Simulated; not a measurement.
## RbCl: convergence and level of theory in optics

How far do the settings move the optical read-outs of RbCl? The cell comes from an older database entry, whose edges can differ from later determinations, mostly by under a per cent.

Method: DFT, PBE, plane-wave PAW, default files, scalar-relativistic, independent-particle optical response without local fields.

The database entry behind the starting cell differs from later determinations by our own check (about 0.5 % short), so it need not match the best structure at ambient conditions.

In doubt: masses and optical values from hybrid runs of this build are listed as unsure, which bears on optical spectra.

## Step 1: Starting point

The structure is cubic, space group Fm-3m (No. 225). Conventional cell: a = 6.548 Å, b = 6.548 Å, c = 6.548 Å, α = 90.00°, β = 90.00°, γ = 90.00°. Rb has 6 Cl at 3.27 Å nearest. Nearest to Cl lie 6 Rb at 3.27 Å. Farther neighbours and most contacts between anions are not listed.

As a file:

```cif
data_structure
_symmetry_space_group_name_H-M 'Fm-3m'
_symmetry_Int_Tables_number 225
_cell_length_a 6.5480
_cell_length_b 6.5480
_cell_length_c 6.5480
_cell_angle_alpha 90.000
_cell_angle_beta 90.000
_cell_angle_gamma 90.000
_cell_volume 280.75
loop_
_atom_site_label
_atom_site_type_symbol
_atom_site_symmetry_multiplicity
_atom_site_Wyckoff_symbol
_atom_site_fract_x
_atom_site_fract_y
_atom_site_fract_z
_atom_site_occupancy
Rb1 Rb 4 a 0.00000 0.00000 0.00000 1
Cl1 Cl 4 b 0.50000 0.00000 0.00000 1
```

## Step 2: Spectrum

With the density converged, the vertical transitions are summed over the zone.

File input.yaml:

```yaml
crystal:
  lattice:
    - [0.0, 3.274, 3.274]
    - [3.274, 0.0, 3.274]
    - [3.274, 3.274, 0.0]
  atoms:
    - { symbol: Rb, position: [0.0, 0.0, 0.0] }
    - { symbol: Cl, position: [0.5, 0.5, 0.5] }
kpoints:
  mp_grid: { grid: [6, 6, 6] }
scf:
  occupations: { method: fixed }
hamiltonian:
  xc: pbe
  pseudopotentials: { kind: paw }
output:
  optics:
    e_range: [0, 20]
    de: 0.05
    sigma: 0.1
    nscf_kmesh: { grid: [8, 8, 8] }
    bands: { spectra_wanted_up_to: 20 }
```

Started as:

```
dft run input.yaml --threads 4 --pin off --max-ram 8192MiB --backend cpu --events-out ev --progress --plain --runs-dir out
```

Numbers of over 12 decimals in the logs are rounded to 6 here.

What it wrote:

```text
[...]
Crystal: 2 atoms, lattice volume = 70.189 Å³
Basis set: ecut = 420 eV, 1363 PW (Γ)
Bands: 12, of which v1, the nominal top of the filled ones, is band 8 counted from 1 (7 counted from 0)
[...]
Space group: Fm-3m (ITA 225), of the structure as read, at distance tolerance 4.1e-5 Å
k-points: 16 of 216
[...]
preconditioner: auto → none  [insulator: Δε(μ)=5.044 eV  Ē_g=13.826 eV  n_scr=14 (ndim 8)  ℏωp=16.6 eV  f_vac=0.096  ε∞_Penn≈2.4]
[...]
SCF 1 converged in 7 iterations: F = -4350.748435 eV  dr2 = 1.04e-12
[...]
SCF converged after 7 iterations
Free energy (F): -4350.748435 eV
[...]
Fermi energy:    1.103110 eV
[...]
(head of the table of spectra)
# eps_inf(xx yy zz) = 2.604202 2.604202 2.604202
# eps_inf_bands = all
# eps_inf_summed_bands(xx yy zz) = 2.595449 2.595449 2.595449
# eps_inf_completed(xx yy zz) = 2.604202 2.604202 2.604202
# k_sum = mesh_cells
# eps2_relative_error = 0.0010
# eps_inf_relative_error = 0.0046
# f_sum_n_eff(xx yy zz) = 13.734014 13.734014 13.734014 of n_electrons = 16.000000
# f_sum_n_eff_momentum_only(xx yy zz) = 16.374877 16.374877 16.374877
# n_bands = 36
# n_bands_set_by = photon_energy
# valid_up_to_ev = 28.213510
# evaluated_top_ev = 55.750000
# all_electron_strengths = true
# band_completion = completed
# lanczos_steps = 4
# wanted_up_to_ev = 20.000000
# change_inside_cells = 0.0001 (estimated)
```

Run time: 3.4 s. Hardware: 4 threads of Intel Xeon Platinum 8488C (Sapphire Rapids), shared host; peak memory 0.64 GiB; 12 s of CPU time.

This step gave:

| Quantity | Value |
| --- | --- |
| electronic dielectric constant ε∞, mean over x, y and z (by symmetry where fewer were run) | 2.604 |
| absorption onset, first axis (α over 10⁴ cm⁻¹, or the direct gap if that lies higher) | 5.050 eV |
| main peak of Im epsilon, first axis | 9.928 eV |
| centre of weight of the strongest loss peak in the window | 11.58 eV |
| least direct gap on the mesh | 5.050 eV |
| bands summed | 36 |
| spectra valid up to | 28.21 eV |
| program's estimate of the k-sum error in Im epsilon | 0.1 % |
| electrons in the f-sum | 13.73 |

The Im ε, any direction by photon energy; read off at these points:

photon energy (eV), Im ε, any direction and a bar:
```
     4.50       0.00 
     5.00       0.03 
     5.50       0.44 ###
     6.00       0.63 ####
     6.50       1.33 #########
     7.00       1.95 ##############
     7.50       2.55 ##################
     8.00       3.78 ###########################
     8.50       1.79 #############
     9.00       0.79 ######
     9.50       2.41 #################
    10.00       4.27 ##############################
    10.50       3.40 ########################
    11.00       2.13 ###############
    11.50       0.98 #######
    12.00       0.62 ####
    12.50       0.93 #######
    13.00       0.86 ######
    13.50       1.07 #######
    14.00       0.80 ######
    14.50       1.03 #######
    15.00       2.62 ##################
    15.35       3.58 #########################
    15.50       3.50 #########################
    16.00       2.08 ###############
    16.50       1.22 #########
    17.00       1.08 ########
    17.50       2.28 ################
    17.80       3.02 #####################
    18.00       2.66 ###################
    18.50       1.88 #############
    19.00       1.18 ########
    19.50       1.40 ##########
    19.90       2.20 ###############
    20.00       1.96 ##############
```

The most distinct maxima of the Im ε, any direction lie at 8.00, 9.95, 15.35, 17.80 and 19.90 eV, the highest at 9.95 eV. 

## Step 3: Base functional on a coarse mesh, 6×6×6

To tell the functional's effect from that of the sum over k, the base functional is repeated as a sum at the points of a coarse mesh.

input.yaml, the sections that differ from step 2:

```yaml
kpoints:
  mp_grid: { grid: [5, 5, 5] }
scf:
  occupations: { method: fixed }
  n_extra_bands: 12
output:
  optics:
    e_range: [0, 12]
    de: 0.05
    sigma: 0.2
    nscf_kmesh: { grid: [6, 6, 6] }
    kdotp_interpolation: "off"
    bands: scf
# crystal, hamiltonian: as in step 2
```

What it wrote:

```text
[...]
Crystal: 2 atoms, lattice volume = 70.189 Å³
Basis set: ecut = 420 eV, 1363 PW (Γ)
Bands: 20, of which v1, the nominal top of the filled ones, is band 8 counted from 1 (7 counted from 0)
[...]
k-points: 10 of 125
[...]
SCF 1 converged in 7 iterations: F = -4350.748426 eV  dr2 = 9.04e-12
[...]
SCF converged after 7 iterations
Free energy (F): -4350.748426 eV
[...]
Fermi energy:    1.103128 eV
[...]
(head of the table of spectra)
# eps_inf(xx yy zz) = 2.541237 2.541237 2.541237
# eps_inf_bands = summed_by_request
# eps_inf_summed_bands(xx yy zz) = 2.541237 2.541237 2.541237
# k_sum = mesh_points (output.optics.kdotp_interpolation: off)
# eps_inf_relative_error = 0.0136
# f_sum_n_eff(xx yy zz) = 12.018359 12.018359 12.018359 of n_electrons = 16.000000
# f_sum_n_eff_momentum_only(xx yy zz) = 13.936583 13.936583 13.936583
# n_bands = 20
# valid_up_to_ev = 14.022899
# evaluated_top_ev = 43.300000
# all_electron_strengths = true
```

Elapsed: 0.89 s, on 4 threads; peak memory 0.33 GiB.

This step gave:

```
electronic dielectric constant ε∞, mean over x, y and z (by symmetry where fewer were run) : 2.541
bands summed                                                                               : 20
spectra valid up to                                                                        : 14.02 eV
electrons in the f-sum                                                                     : 12.02
```

The sum runs over mesh points 0.28 Å⁻¹ apart with no interpolation, so peaks are partly noise of the mesh and static values carry its error.

The runs together. Table of Im ε by photon energy; read off at these points:

| photon energy (eV) | base run | base functional on a coarse mesh, 6×6×6 |
| --- | --- | --- |
| 4.50 | 0 | 9.5e-5 |
| 5.00 | 0.0299 | 0.172 |
| 5.50 | 0.440 | 0.152 |
| 6.00 | 0.634 | 0.669 |
| 6.50 | 1.33 | 1.00 |
| 7.00 | 1.95 | 2.37 |
| 7.50 | 2.55 | 1.77 |
| 8.00 | 3.78 | 3.13 |
| 8.50 | 1.79 | 1.77 |
| 9.00 | 0.790 | 1.42 |
| 9.50 | 2.41 | 1.52 |
| 9.90 | 4.32 | 6.25 |
| 10.00 | 4.27 | 5.74 |
| 10.50 | 3.40 | 2.36 |
| 10.75 | 3.02 | 4.13 |
| 11.00 | 2.13 | 2.15 |
| 11.50 | 0.981 | 1.17 |
| 12.00 | 0.622 | 0.582 |
| 12.50 | 0.926 | - |
| 13.00 | 0.859 | - |
| 13.50 | 1.07 | - |
| 14.00 | 0.799 | - |
| 14.50 | 1.03 | - |
| 15.00 | 2.62 | - |
| 15.35 | 3.58 | - |
| 15.50 | 3.50 | - |
| 16.00 | 2.08 | - |
| 16.50 | 1.22 | - |
| 17.00 | 1.08 | - |
| 17.50 | 2.28 | - |
| 17.80 | 3.02 | - |
| 18.00 | 2.66 | - |
| 18.50 | 1.88 | - |
| 19.00 | 1.18 | - |
| 19.50 | 1.40 | - |
| 19.90 | 2.20 | - |
| 20.00 | 1.96 | - |

ε∞ goes from 2.60 to 2.54 and the least direct gap stays at 5.05 eV, in 26 % of the base run's time. The lines are 0.2 eV wide here and 0.1 eV there, which moves peaks by itself. This run lacks the estimate for the higher bands; the summed bands alone gave 2.60 in the other.

## Step 4: Hybrid HSE06

A hybrid functional mixes in exact exchange, which opens the gap towards quasiparticle values at a higher cost.

This step: DFT, HSE06, plane-wave PAW, default files, scalar-relativistic, independent-particle optical response without local fields.

Edit input.yaml of step 3 so:

```diff
@@ -14,3 +14,3 @@
 hamiltonian:
-  xc: pbe
+  xc: hse06
   pseudopotentials: { kind: paw }
@@ -22,3 +22,2 @@
     nscf_kmesh: { grid: [6, 6, 6] }
-    kdotp_interpolation: "off"
     bands: scf
```

What it wrote:

```text
[...]
Crystal: 2 atoms, lattice volume = 70.189 Å³
Basis set: ecut = 420 eV, 1363 PW (Γ)
Bands: 20, of which v1, the nominal top of the filled ones, is band 8 counted from 1 (7 counted from 0)
[...]
k-points: 10 of 125
[...]
SCF 3 converged in 6 iterations: F = -4354.014965 eV  dr2 = 4.50e-13
[...]
Free energy (F): -4354.014965 eV
[...]
Fermi energy:    0.118448 eV
[...]
(head of the table of spectra)
# eps_inf(xx yy zz) = 2.273569 2.273569 2.273569
# eps_inf_bands = summed_by_request
# eps_inf_summed_bands(xx yy zz) = 2.273569 2.273569 2.273569
# k_sum = mesh_points (a hybrid's exchange is known at the k-points alone)
# f_sum_n_eff(xx yy zz) = 13.138536 13.138536 13.138536 of n_electrons = 16.000000
# f_sum_n_eff_momentum_only(xx yy zz) = 12.114888 12.114888 12.114888
# n_bands = 20
# valid_up_to_ev = 14.307331
# evaluated_top_ev = 46.500000
# all_electron_strengths = true
```

Run time: 2 min. Hardware: 4 threads; peak memory 1.1 GiB.

Read-outs, printed or worked out from the files:

```
electronic dielectric constant ε∞, mean over x, y and z (by symmetry where fewer were run) : 2.274
least direct gap on the mesh                                                               : 6.350 eV
spectra valid up to                                                                        : 14.31 eV
electrons in the f-sum                                                                     : 13.14
```

The sum runs over mesh points 0.28 Å⁻¹ apart with no interpolation, so peaks are partly noise of the mesh and static values carry its error.

The Im ε has structure finer than the step of the table below, so its rows give means over 0.25 eV, whole bins alone (the curve runs from 0 to 12 eV). Peaks (eV: height): yardstick 5.800: 1.37, 6.900: 2.58, 7.850: 3.79, 9.900: 6.25, 10.750: 4.13; hybrid HSE06 7.100: 1.15, 9.200: 3.50, 11.450: 5.83.

The runs together. The Im ε by photon energy; means over each step:

| photon energy (eV) | yardstick | hybrid HSE06 |
| --- | --- | --- |
| 4.50 | 4.3e-4 | 0 |
| 4.75 | 0.0291 | 0 |
| 5.00 | 0.151 | 0 |
| 5.25 | 0.0792 | 0 |
| 5.50 | 0.224 | 0 |
| 5.75 | 1.13 | 1.1e-4 |
| 6.00 | 0.715 | 0.0125 |
| 6.25 | 0.344 | 0.105 |
| 6.50 | 1.01 | 0.0841 |
| 6.75 | 2.04 | 0.0912 |
| 7.00 | 2.34 | 0.785 |
| 7.25 | 2.25 | 0.817 |
| 7.50 | 1.97 | 0.280 |
| 7.75 | 3.31 | 0.626 |
| 8.00 | 3.22 | 1.48 |
| 8.25 | 3.06 | 2.11 |
| 8.50 | 1.83 | 1.94 |
| 8.75 | 1.01 | 1.91 |
| 9.00 | 1.34 | 2.31 |
| 9.25 | 1.10 | 3.22 |
| 9.50 | 1.64 | 2.49 |
| 9.75 | 4.47 | 2.37 |
| 10.00 | 5.46 | 1.21 |
| 10.25 | 2.64 | 0.821 |
| 10.50 | 2.47 | 1.08 |
| 10.75 | 3.86 | 0.908 |
| 11.00 | 2.28 | 1.42 |
| 11.25 | 1.20 | 3.78 |
| 11.50 | 1.13 | 5.28 |
| 11.75 | 0.771 | 2.75 |

Against “base functional on a coarse mesh, 6×6×6”: ε∞ goes from 2.54 to 2.27 and the least direct gap goes from 5.05 to 6.35 eV, at 133 times that run's time.

## Step 5: Functional LDA

The cell stays as it is, so only the potential changes with the functional.

This step: DFT, LDA, plane-wave PAW, default files, scalar-relativistic, independent-particle optical response without local fields.

File input.yaml:

```yaml
crystal:
  lattice:
    - [0.0, 3.274, 3.274]
    - [3.274, 0.0, 3.274]
    - [3.274, 3.274, 0.0]
  atoms:
    - { symbol: Rb, position: [0.0, 0.0, 0.0] }
    - { symbol: Cl, position: [0.5, 0.5, 0.5] }
kpoints:
  mp_grid: { grid: [6, 6, 6] }
scf:
  occupations: { method: fixed }
hamiltonian:
  xc: lda
  pseudopotentials: { kind: paw }
output:
  optics:
    e_range: [0, 20]
    de: 0.05
    sigma: 0.1
    nscf_kmesh: { grid: [8, 8, 8] }
    bands: { spectra_wanted_up_to: 20 }
```

What it wrote:

```text
[...]
Crystal: 2 atoms, lattice volume = 70.189 Å³
Basis set: ecut = 420 eV, 1363 PW (Γ)
Bands: 12, of which v1, the nominal top of the filled ones, is band 8 counted from 1 (7 counted from 0)
[...]
k-points: 16 of 216
[...]
SCF 1 converged in 7 iterations: F = -4218.729686 eV  dr2 = 6.31e-12
[...]
SCF converged after 7 iterations
Free energy (F): -4218.729686 eV
[...]
Fermi energy:    0.823771 eV
[...]
(head of the table of spectra)
# eps_inf(xx yy zz) = 2.718714 2.718714 2.718714
# eps_inf_bands = all
# eps_inf_summed_bands(xx yy zz) = 2.709861 2.709861 2.709861
# eps_inf_completed(xx yy zz) = 2.718714 2.718714 2.718714
# k_sum = mesh_cells
# eps2_relative_error = 0.0010
# eps_inf_relative_error = 0.0041
# f_sum_n_eff(xx yy zz) = 13.695532 13.695532 13.695532 of n_electrons = 16.000000
# f_sum_n_eff_momentum_only(xx yy zz) = 16.411741 16.411741 16.411741
# n_bands = 36
# n_bands_set_by = photon_energy
# valid_up_to_ev = 27.954945
# evaluated_top_ev = 55.400000
# all_electron_strengths = true
# band_completion = completed
# lanczos_steps = 5
# wanted_up_to_ev = 20.000000
# change_inside_cells = 0.0001 (estimated)
```

It took 3.5 s on 4 threads; peak memory 0.65 GiB.

Numbers from this step:

| Item | Value |
| --- | --- |
| electronic dielectric constant ε∞, mean over x, y and z (by symmetry where fewer were run) | 2.719 |
| absorption onset, first axis (α over 10⁴ cm⁻¹, or the direct gap if that lies higher) | 4.595 eV |
| main peak of Im epsilon, first axis | 9.695 eV |
| least direct gap on the mesh | 4.595 eV |
| bands summed | 36 |
| spectra valid up to | 27.95 eV |
| electrons in the f-sum | 13.70 |

The Im ε has structure finer than the step of the table below, so its rows give means over 0.5 eV, whole bins alone (the curve runs from 0 to 20 eV). Peaks (eV: height): base run 8.00: 3.78, 9.95: 4.33, 15.35: 3.58, 17.80: 3.02, 19.90: 2.20; functional LDA 7.60: 4.04, 9.70: 4.35, 15.20: 4.01, 17.50: 3.00, 19.70: 2.31.

The runs together. The Im ε by photon energy; means over each step:

| photon energy (eV) | base run | functional LDA |
| --- | --- | --- |
| 4.0 | 0 | 0 |
| 4.5 | 0 | 0.0663 |
| 5.0 | 0.0848 | 0.450 |
| 5.5 | 0.433 | 0.667 |
| 6.0 | 0.638 | 1.13 |
| 6.5 | 1.28 | 1.92 |
| 7.0 | 1.94 | 2.51 |
| 7.5 | 2.60 | 3.59 |
| 8.0 | 3.34 | 2.29 |
| 8.5 | 1.81 | 1.05 |
| 9.0 | 0.973 | 1.52 |
| 9.5 | 2.57 | 3.83 |
| 10.0 | 4.08 | 3.86 |
| 10.5 | 3.35 | 3.02 |
| 11.0 | 2.21 | 1.52 |
| 11.5 | 1.05 | 0.888 |
| 12.0 | 0.692 | 0.776 |
| 12.5 | 0.908 | 0.968 |
| 13.0 | 0.892 | 0.918 |
| 13.5 | 1.07 | 0.952 |
| 14.0 | 0.836 | 1.03 |
| 14.5 | 1.10 | 1.48 |
| 15.0 | 2.60 | 3.30 |
| 15.5 | 3.44 | 2.82 |
| 16.0 | 2.06 | 1.44 |
| 16.5 | 1.24 | 1.14 |
| 17.0 | 1.12 | 1.77 |
| 17.5 | 2.24 | 2.79 |
| 18.0 | 2.66 | 2.03 |
| 18.5 | 1.89 | 1.47 |
| 19.0 | 1.28 | 1.12 |
| 19.5 | 1.39 | 1.70 |

ε∞ goes from 2.60 to 2.72, the least direct gap goes from 5.05 to 4.60 eV, the onset goes from 5.05 to 4.60 eV and the main peak goes from 9.93 to 9.69 eV, at about the same cost.

## Step 6: Spin-orbit coupling

Does spin-orbit coupling matter here? It needs spinor wave functions, so it costs several times more.

This step: DFT, PBE, plane-wave PAW, default files, with spin-orbit coupling, independent-particle optical response without local fields.

Edit input.yaml of step 5 so:

```diff
@@ -13,4 +13,7 @@
 hamiltonian:
-  xc: lda
-  pseudopotentials: { kind: paw }
+  xc: pbe
+  pseudopotentials: { kind: paw_fr }
+magnetization:
+  noncollinear: true
+  spin_orbit: true
 output:
```

What it wrote:

```text
[...]
Crystal: 2 atoms, lattice volume = 70.189 Å³
Basis set: ecut = 420 eV, 1363 PW (Γ)
Bands: 24, of which v1, the nominal top of the filled ones, is band 16 counted from 1 (15 counted from 0)
[...]
k-points: 16 of 216
[...]
SCF 1 converged in 9 iterations: F = -4351.270894 eV  dr2 = 1.21e-13
[...]
SCF converged after 9 iterations
Magnetization: |M| = 0.0000 μB,  M = (+0.0000, +0.0000, +0.0000) μB
[...]
Free energy (F): -4351.270894 eV
[...]
Fermi energy:    1.147995 eV
[...]
(head of the table of spectra)
# eps_inf(xx yy zz) = 2.604623 2.604623 2.604623
# eps_inf_bands = all
# eps_inf_summed_bands(xx yy zz) = 2.595953 2.595953 2.595953
# eps_inf_completed(xx yy zz) = 2.604623 2.604623 2.604623
# k_sum = mesh_cells
# eps2_relative_error = 0.0009
# eps_inf_relative_error = 0.0041
# f_sum_n_eff(xx yy zz) = 13.733857 13.733857 13.733857 of n_electrons = 16.000000
# f_sum_n_eff_momentum_only(xx yy zz) = 16.372433 16.372433 16.372433
# n_bands = 72
# n_bands_set_by = photon_energy
# valid_up_to_ev = 28.169709
# evaluated_top_ev = 55.750000
# all_electron_strengths = true
# band_completion = completed
# lanczos_steps = 5
# wanted_up_to_ev = 20.000000
# change_inside_cells = 0.0001 (estimated)
```

Wall time 25 s (4 threads); peak memory 1.3 GiB.

Read-outs, printed or worked out from the files:

- electronic dielectric constant ε∞, mean over x, y and z (by symmetry where fewer were run): 2.605
- absorption onset, first axis (α over 10⁴ cm⁻¹, or the direct gap if that lies higher): 5.031 eV
- main peak of Im epsilon, first axis: 9.920 eV
- least direct gap on the mesh: 5.006 eV
- bands summed: 72
- spectra valid up to: 28.17 eV
- program's estimate of the k-sum error in Im epsilon: 0.09 %
- electrons in the f-sum: 13.73

The Im ε has structure finer than the step of the table below, so its rows give means over 1 eV, whole bins alone (the curve runs from 0 to 20 eV). Peaks (eV: height): base run 8.0: 3.78, 9.9: 4.33, 15.3: 3.58, 17.8: 3.02, 19.9: 2.20; spin-orbit coupling 8.0: 3.73, 9.9: 4.30, 15.3: 3.83, 18.3: 2.31.

The runs together. Table of Im ε by photon energy; means over each step:

| photon energy (eV) | base run | spin-orbit coupling |
| --- | --- | --- |
| 4 | 0 | 0 |
| 5 | 0.136 | 0.137 |
| 6 | 0.708 | 0.710 |
| 7 | 1.94 | 1.94 |
| 8 | 2.91 | 2.90 |
| 9 | 1.32 | 1.33 |
| 10 | 3.76 | 3.76 |
| 11 | 2.19 | 2.19 |
| 12 | 0.783 | 0.787 |
| 13 | 0.939 | 0.946 |
| 14 | 0.940 | 1.02 |
| 15 | 2.49 | 2.52 |
| 16 | 2.20 | 2.04 |
| 17 | 1.30 | 1.59 |
| 18 | 2.48 | 2.15 |
| 19 | 1.43 | 1.55 |

ε∞ stays at 2.60, the least direct gap goes from 5.05 to 5.01 eV, the onset goes from 5.05 to 5.03 eV and the main peak hardly moves (9.928 to 9.920 eV), at 7.3 times the base run's time.

## Step 7: Runs side by side

Times are for 4 threads of Intel Xeon Platinum 8488C (Sapphire Rapids), shared host. The runs compared:

| no. | run | electronic dielectric constant ε∞, mean over x, y and z (by symmetry where fewer were run) | least direct gap on the mesh (eV) | time | memory (GiB) |
| --- | --- | --- | --- | --- | --- |
| 1 | spectrum | 2.604 | 5.050 | 3.4 s | 0.64 |
| 2 | base functional on a coarse mesh, 6×6×6 (k not converged) | 2.541 | 5.050 | 0.89 s | 0.33 |
| 3 | hybrid HSE06 (k not converged) | 2.274 | 6.350 | 2 min | 1.1 |
| 4 | functional LDA | 2.719 | 4.595 | 3.5 s | 0.65 |
| 5 | spin-orbit coupling | 2.605 | 5.006 | 25 s | 1.3 |

## Step 8: Outcome

```yaml
electronic_dielectric_constant_eps_infinity_mean_over_x_y_and_z_by_symmetry_where_fewer_were_run_independent_particles: 2.60
absorption_onset_first_axis_alpha_over_1e4_cm_minus1_or_the_direct_gap_if_that_lies_higher: 5.05 eV
main_peak_of_im_epsilon_first_axis: 9.93 eV
centre_of_weight_of_the_strongest_loss_peak_in_the_window_first_axis: 11.6 eV
```

**Reading.** ε∞ moves most in “hybrid HSE06, against base functional on a coarse mesh, 6×6×6” (-11 %) and “functional LDA” (+4 %). It changes by under 1 % in “spin-orbit coupling”. Absorption passes 10⁴ cm⁻¹ from the direct gap on, 5.05 eV, in the ultraviolet, so the visible is passed. Across the runs of step 7 the electronic dielectric constant ε∞, mean over x, y and z (by symmetry where fewer were run) runs from 2.27 (hybrid HSE06 (k not converged)) to 2.72 (functional LDA), while the wall time spans a factor of 133. Excitons and phonon-assisted transitions are missing, and so are local fields; PBE gaps are as a rule too small, which pulls the onset down and ε∞ up. In the base run ε includes the program's bounded estimate of what the bands above those summed add.

[Logs are printed without paths, hosts, clocks, repeated set-up lines and the standing remarks that a program may print on its own settings, such as how far it seeks lower states.]

[Hosts, paths, dates, database ids (printed as entryN), source tags and the programs' standing remarks are cut or masked in the printed files.]
